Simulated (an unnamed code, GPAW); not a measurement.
# SnS2 (model structure): second-harmonic generation and kin

Aim: the second-order susceptibility of SnS2 (model structure), which has no centre of inversion. The cell was made here by substitution or stacking, whether or not such a phase is known. The cell is first relaxed with the unnamed code.

Main program and level: GPAW 26.7.0; DFT, revPBE, plane-wave PAW (GPAW data sets), scalar-relativistic, independent-particle second-harmonic generation.

This is a report of a sequence of runs, with most program output left out.

### 1. Starting point

The cell holds 3 atoms: 1 Sn and 2 S. Cell: a = 3.668 Å, b = 3.668 Å, c = 29.711 Å, α = 90.0°, β = 90.0°, γ = 90.0°. All Ge replaced by Sn in a single layer of GeS2. Vacuum lies along c. The height across the vacuum is the one that the program set for its solve, not the one typed.

### 2. Relaxation

The structure was built or cut out here, so it is relaxed before any spectrum is computed.

This step: DFT, revPBE, plane-wave PAW, default files, scalar-relativistic, relaxation (unnamed code).

input.yaml reads:

```yaml
crystal:
  lattice:
    - [3.66805766, 0.0, 0.0]
    - [0.0, 3.66805766, 0.0]
    - [0.0, 0.0, 18.80997154]
  atoms:
    - { symbol: Sn, position: [0.0, 0.5, 0.5] }
    - { symbol: S, position: [0.0, 0.0, 0.57856416] }
    - { symbol: S, position: [0.5, 0.5, 0.42143584] }
  periodic: [true, true, false]
kpoints:
  mp_grid: { grid: [6, 6, 1] }
scf:
  occupations: { method: fermi_dirac, width: 0.05 }
hamiltonian:
  xc: revpbe
output:
  forces: true
  stress: true
relax:
  f_tol: 0.02
  max_steps: 50
  cell: {}
```

On the command line:

```bash
$ dft run input.yaml --threads 1 --pin off --max-ram 4096MiB --backend cpu --events-out ev --progress --plain --runs-dir out
```

It took 23 s on 1 thread of Arm Neoverse V2, shared host; peak memory 0.47 GiB.

With the open boundary the program solves in a cell lengthened to 29.7 Å along the normal; volumes below are of that cell.

Step by step:

```
step  energy less that of the first step (eV)  largest force component (eV/Å)  volume (Å³)
   1                                   0.0000                          1.4054       399.75
   2                                  -0.2035                          0.2273       415.92
   3                                  -0.2282                          0.0293       429.50
   4                                  -0.2297                          0.0033       434.40
  5*                                  -0.2314                          0.0020       434.40
```

Relaxation steps marked * repeat the geometry before them on a plane-wave basis chosen anew for their cell, so energy and pressure can jump there.

Forces are held to the 8 operations that the run works with; a distortion that breaks them can't arise in this run.

```
cell as run  before  after  change
      a (Å)   3.668  3.824  +4.2 %
      b (Å)   3.668  3.824  +4.2 %
```

The atoms that moved most (Å, along periodic axes as changes of fractional coordinates times the final cell, across vacuum about the mean position):

```
atom     dx     dy      dz  length
  S2  0.000  0.000   0.058   0.058
  S3  0.000  0.000  -0.058   0.058
```

The relaxed structure:

```
Sn S
1.0
     3.82370    0.00000    0.00000
     0.00000    3.82370    0.00000
     0.00000    0.00000   29.71116
Sn S
1 2
Direct
  0.00000 0.50000 0.31655
  0.00000 0.00000 0.36825
  0.50000 0.50000 0.26485
```

The relaxation ends with a largest force component of 0.0020 eV/Å.

### 3. Ground state

First the ground state: is it a metal or has it a gap?

This step: DFT, revPBE, plane-wave PAW (GPAW data sets), scalar-relativistic, ground state (GPAW 26.7.0).

The cell differs from the one that the last finished run ended in (c 29.711 → 18.810 Å).

gs.py reads:

```python
from ase import Atoms
from ase.dft.bandgap import bandgap
from gpaw import GPAW, PW, FermiDirac

atoms = Atoms(['Sn', 'S', 'S'],
              cell=[[3.823703092000, 0.000000000000, 0.000000000000],
                    [0.000000000000, 3.823703092000, 0.000000000000],
                    [0.000000000000, 0.000000000000, 18.809971540000]],
              scaled_positions=[[0.000000000000, 0.500000000000, 0.500000000000],
                                [0.000000000000, 0.000000000000, 0.581659262600],
                                [0.500000000000, 0.500000000000, 0.418340737400]],
              pbc=[True, True, False])
atoms.calc = GPAW(mode=PW(500), xc='revPBE', kpts={'size': (6, 6, 1), 'gamma': True},
                  occupations=FermiDirac(0.05), maxiter=150, txt='gs.txt')
print('energy (eV)', atoms.get_potential_energy())
print('Fermi level (eV)', atoms.calc.get_fermi_level())
print('valence electrons', atoms.calc.get_number_of_electrons())
print('gap (eV)', bandgap(atoms.calc, output=None)[0])
print('direct gap (eV)', bandgap(atoms.calc, direct=True, output=None)[0])
atoms.calc.write('gs.gpw')
```

On the command line:

```bash
$ OMP_NUM_THREADS=1 python gs.py
```

Read-outs, printed or worked out from the files:

```
energy                 : -12.46 eV
Fermi energy           : -2.585 eV
gap on the k-mesh      : 1.434 eV
direct gap on the mesh : 1.688 eV
electrons              : 26
```

There is a gap, 1.43 eV on this mesh (points off the mesh can give less).

### 4. Momentum matrix elements

Second-order sums need momentum matrix elements between all pairs of bands on a mesh that isn't folded by the point group.

This step: DFT, revPBE, plane-wave PAW (GPAW data sets), scalar-relativistic, bands at fixed density, momentum matrix elements (GPAW 26.7.0).

nlo.py reads:

```python
from ase.dft.bandgap import bandgap
from gpaw import GPAW, FermiDirac
from gpaw.nlopt.matrixel import make_nlodata

calc = GPAW('gs.gpw').fixed_density(kpts={'size': (14, 14, 1), 'gamma': True}, nbands=32, convergence={'bands': 26},
                                    occupations=FermiDirac(0.001), symmetry={'point_group': False, 'time_reversal': True}, txt='nlo.txt')
print('gap (eV)', bandgap(calc, output=None)[0])
print('direct gap (eV)', bandgap(calc, direct=True, output=None)[0])
print('top band over the Fermi level (eV)', min(calc.get_eigenvalues(kpt=k)[25] for k in range(len(calc.get_ibz_k_points()))) - calc.get_fermi_level())
calc.write('nlo.gpw', mode='all')
make_nlodata('nlo.gpw', ni=1, nf=26).write('mml.npz')
```

On the command line:

```bash
$ OMP_NUM_THREADS=1 python nlo.py
```

### 5. Second-harmonic generation

The second-order response, which needs sums over three bands.

This step: DFT, revPBE, plane-wave PAW (GPAW data sets), scalar-relativistic, independent-particle second-harmonic generation (GPAW 26.7.0).

shg.py reads:

```python
import numpy as np
from gpaw.mpi import world
from gpaw.nlopt.basic import NLOData
from gpaw.nlopt.shg import get_shg

nlodata = NLOData.load('mml.npz', comm=world)
w = np.linspace(0.05, 6, 121)
for pol in ['xxz', 'zxx']:
    x = get_shg(nlodata, freqs=w, eta=0.05, pol=pol, eshift=0, gauge='lg', out_name=f'shg_{pol}.npy')
    np.savetxt(f'shg_{pol}.txt', np.c_[w, x[1].real * 1e12, x[1].imag * 1e12], fmt='%.5g', header='eV, Re and Im chi(2) in pm/V')
```

On the command line:

```bash
$ OMP_NUM_THREADS=1 python shg.py
```

Read-outs, printed or worked out from the files:

```
largest chi(2) component at low energy : 38.66 nm pm/V
largest chi(2) at a resonance          : 577.2 nm pm/V
```

|χ(2)(−2ω;ω,ω)| against pump photon energy; values in nm pm/V:

```
pump photon energy (eV)   xxz   zxx
                    0.2  39.5  37.7
                    0.4  42.5  38.4
                    0.6  49.0  38.8
                    0.8  64.9  34.7
                    1.0  75.3  82.0
                    1.2  51.3   163
                    1.4  83.1   278
                    1.6   141   299
                    1.8   293   175
                    2.0   449   195
                    2.2   523   207
                    2.4   204  78.9
                    2.6   231   126
                    2.8   303   203
                    3.0   215   240
                    3.2   269   246
                    3.4   213   247
                    3.6   206   372
                    3.8  80.1   241
                    4.0   102   532
                    4.2  43.7   168
                    4.4   116   156
                    4.6   153  53.0
                    4.8   254  88.7
                    5.0   136  78.4
                    5.2  38.8  47.9
                    5.4   146  28.0
                    5.6   140  70.5
                    5.8  71.9  40.4
                    6.0  47.2  28.2
```

### 6. Shift current

Without inversion, absorption moves charge within the cell, which gives a direct current under uniform light.

This step: DFT, revPBE, plane-wave PAW (GPAW data sets), scalar-relativistic, independent-particle shift current (GPAW 26.7.0).

shift.py reads:

```python
import numpy as np
from gpaw.mpi import world
from gpaw.nlopt.basic import NLOData
from gpaw.nlopt.shift import get_shift

nlodata = NLOData.load('mml.npz', comm=world)
w = np.linspace(0.0, 8, 121)
for pol in ['xxz', 'zxx']:
    x = get_shift(nlodata, freqs=w, eta=0.1, pol=pol, eshift=0, Etol=0.01, out_name=f'shift_{pol}.npy')
    np.savetxt(f'shift_{pol}.txt', np.c_[w, x[1].real * 1e6], fmt='%.5g', header='eV, sigma in uA/V^2')
```

On the command line:

```bash
$ OMP_NUM_THREADS=1 python shift.py
```

Read-outs, printed or worked out from the files:

* largest shift conductivity in size: 52.40 nm uA/V²

Shift-current conductivity against photon energy; values in nm uA/V²:

```
photon energy (eV)       xxz       zxx
               0.0         0         0
               0.2  -0.00722   0.00136
               0.4   -0.0150   0.00263
               0.6   -0.0241   0.00365
               0.8   -0.0356   0.00406
               1.0   -0.0514   0.00294
               1.2   -0.0756  -0.00255
               1.4    -0.119   -0.0237
               1.6    -0.221    -0.138
               1.8    -0.689    -0.605
               2.0     -2.09    -0.172
               2.2     -1.61    -0.146
               2.4     -1.04     0.175
               2.6    -0.962     0.433
               2.8    -0.831     0.600
               3.0     0.385     0.619
               3.2      1.37     0.724
               3.4     0.991     0.571
               3.6     -3.51      1.38
               3.8     -31.5      5.39
               4.0     -36.7      7.23
               4.2     -7.92      3.25
               4.4     -3.54      5.00
               4.6      1.89      2.23
               4.8      11.5      5.31
               5.0      14.2      5.29
               5.2      7.67      3.86
               5.4      4.36     0.625
               5.6     -1.63    -0.463
               5.8     -2.37     0.790
               6.0      6.77     0.500
               6.2      23.1      2.04
               6.4      20.9      2.04
               6.6      22.7     -1.55
               6.8      12.6    -0.463
               7.0      8.82     -1.70
               7.2      23.2     -1.20
               7.4     -2.83     -5.81
               7.6    -0.163     -4.54
               7.8      5.46     -3.67
               8.0      8.79     -4.83
```

### 7. Scissors in SHG of 1 eV

The gap is opened by hand; the transitions move up and the static response falls.

This step: DFT, revPBE, plane-wave PAW (GPAW data sets), scalar-relativistic, independent-particle second-harmonic generation (GPAW 26.7.0).

shg.py reads:

```python
import numpy as np
from gpaw.mpi import world
from gpaw.nlopt.basic import NLOData
from gpaw.nlopt.shg import get_shg

nlodata = NLOData.load('mml.npz', comm=world)
w = np.linspace(0.05, 6, 121)
for pol in ['xxz', 'zxx']:
    x = get_shg(nlodata, freqs=w, eta=0.2, pol=pol, eshift=1, gauge='lg', out_name=f'shg_{pol}.npy')
    np.savetxt(f'shg_{pol}.txt', np.c_[w, x[1].real * 1e12, x[1].imag * 1e12], fmt='%.5g', header='eV, Re and Im chi(2) in pm/V')
```

On the command line:

```bash
$ OMP_NUM_THREADS=1 python shg.py
```

Numbers from this step:

- largest chi(2) component at low energy: 26.25 nm pm/V
- largest chi(2) at a resonance: 145.0 nm pm/V

The |χ(2)(−2ω;ω,ω)| by pump photon energy; values in nm pm/V:

```
pump photon energy (eV)   xxz   zxx
                   0.25  21.1  26.5
                   0.50  22.4  27.4
                   0.75  24.8  28.9
                   1.00  29.2  31.2
                   1.25  36.6  34.8
                   1.50  42.4  51.1
                   1.75  43.6  87.4
                   2.00  57.1   121
                   2.25  92.3   117
                   2.50   143  92.2
                   2.75   123  85.0
                   3.00   107  31.9
                   3.25   116  36.2
                   3.50   119   118
                   3.75   125   110
                   4.00   100   113
                   4.25  53.8   126
                   4.50  24.2   127
                   4.75  18.9   107
                   5.00  26.3  52.6
                   5.25  46.5  22.1
                   5.50  69.3  4.77
                   5.75  76.3  15.3
                   6.00  74.3  16.6
```

The low-energy χ(2) xxz goes from 38.7 to 20.7 nm pm/V.

### 8. What came out

| Quantity | Value |
| --- | --- |
| largest chi(2) component at low energy (second-harmonic generation, xxz) | 38.7 nm pm/V |
| largest shift conductivity in size (shift current) | 52.4 nm uA/V² |
| largest chi(2) component at low energy (scissors in SHG of 1 eV, zxx) | 26.3 nm pm/V |

**Reading.** χ(2) at low energy, read on the largest component that both runs hold, moves in “scissors in SHG of 1 eV” (-46 %). The largest component at low energy is 38.7 nm pm/V; the highest resonance of the components run reaches 577 nm pm/V on the program's fine grid, a height that hangs on mesh and broadening. Heights and fine structure depend on the k-mesh and the broadening typed. These are independent-particle sums without local fields or excitons; the scissors shift is typed, and χ(2) falls as the gap grows. The scripts print values over the cell's volume; the tables give them times the cell height, 1.88 nm.

[Machine, clock and banner lines and Python warnings are left out of the logs.]

[Logs are printed without paths, hosts, clocks, repeated set-up lines and the standing remarks that a program may print on its own settings, such as how far it seeks lower states.]

[Hosts, paths, dates, database ids (printed as entryN), source tags and the programs' standing remarks are cut or masked in the printed files.]
